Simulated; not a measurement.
Records of electronic-structure calculations.

```cif
data_tl
_symmetry_space_group_name_H-M 'P6_3/mmc'
_symmetry_Int_Tables_number 194
_cell_length_a 3.4635
_cell_length_b 3.4635
_cell_length_c 5.5079
_cell_angle_alpha 90.000
_cell_angle_beta 90.000
_cell_angle_gamma 120.000
_cell_volume 57.22
loop_
_atom_site_label
_atom_site_type_symbol
_atom_site_symmetry_multiplicity
_atom_site_Wyckoff_symbol
_atom_site_fract_x
_atom_site_fract_y
_atom_site_fract_z
_atom_site_occupancy
Tl1 Tl 2 c 0.33333 0.66667 0.25000 1
_calc_subject 'Lattice dynamics of Tl (P6_3/mmc, 2 atoms in the cell)'
_calc_method 'DFT PBEsol, scalar-relativistic, plane waves, PAW; PAW set soft_1'
_calc_program 'unnamed code'
_calc_settings_of_one_run 'cutoff 420 eV, 18×18×10 k-mesh, 3×3×2 q-mesh, Methfessel-Paxton occupations, smearing width 0.2 eV, PAW set soft 1'
_calc_cost '4 runs, 4 min in all on 4 threads of Arm Neoverse V2, shared host (the runs of this entry)'
_calc_notes 'The program’s warnings: eigensolver not converged. With no gap, or one that is small against the smearing, the frequencies hang on the k mesh and the smearing, most of all near Kohn anomalies. Spin-orbit coupling is left out, which can matter for the heavy elements here. The PAW files were made for PBE and serve the other functionals too. A phonon run warned that its eigensolver left some bands unconverged in a pass. These are harmonic frequencies at zero temperature: anharmonic shifts, linewidths and thermal expansion are left out.'
_calc_space_group_after_relaxation_within_0p01_a 'P6_3/mmc'
_calc_volume_per_atom '28.6 Å³'
_calc_electronic_character 'no gap on this mesh'
_calc_highest_optical_mode_at_the_zone_centre_no_lo_to_term '86.4 cm⁻¹'
_calc_lowest_optical_zone_centre_mode '30.4 cm⁻¹'
_calc_lowest_mode_on_the_q_mesh_acoustic_modes_at_gamma_apart '18.1 cm⁻¹'
_calc_highest_frequency_on_the_path_or_at_a_solved_wavevector '86.4 cm⁻¹'
_calc_zero_point_energy_per_atom '8.71 meV'
_calc_heat_capacity_at_300_k '24.8 J/(mol atoms K)'
_calc_vibrational_entropy_at_300_k '64.6 J/(mol atoms K)'
_calc_debye_temperature_second_moment '94 K'
_calc_imaginary_modes_on_the_3x3x2_q_mesh 'none'
```

[Logs are printed without paths, hosts, clocks, repeated set-up lines and the standing remarks that a program may print on its own settings, such as how far it seeks lower states.]

[Hosts, paths, dates, database ids (printed as entryN), source tags and the programs' standing remarks are cut or masked in the printed files.]
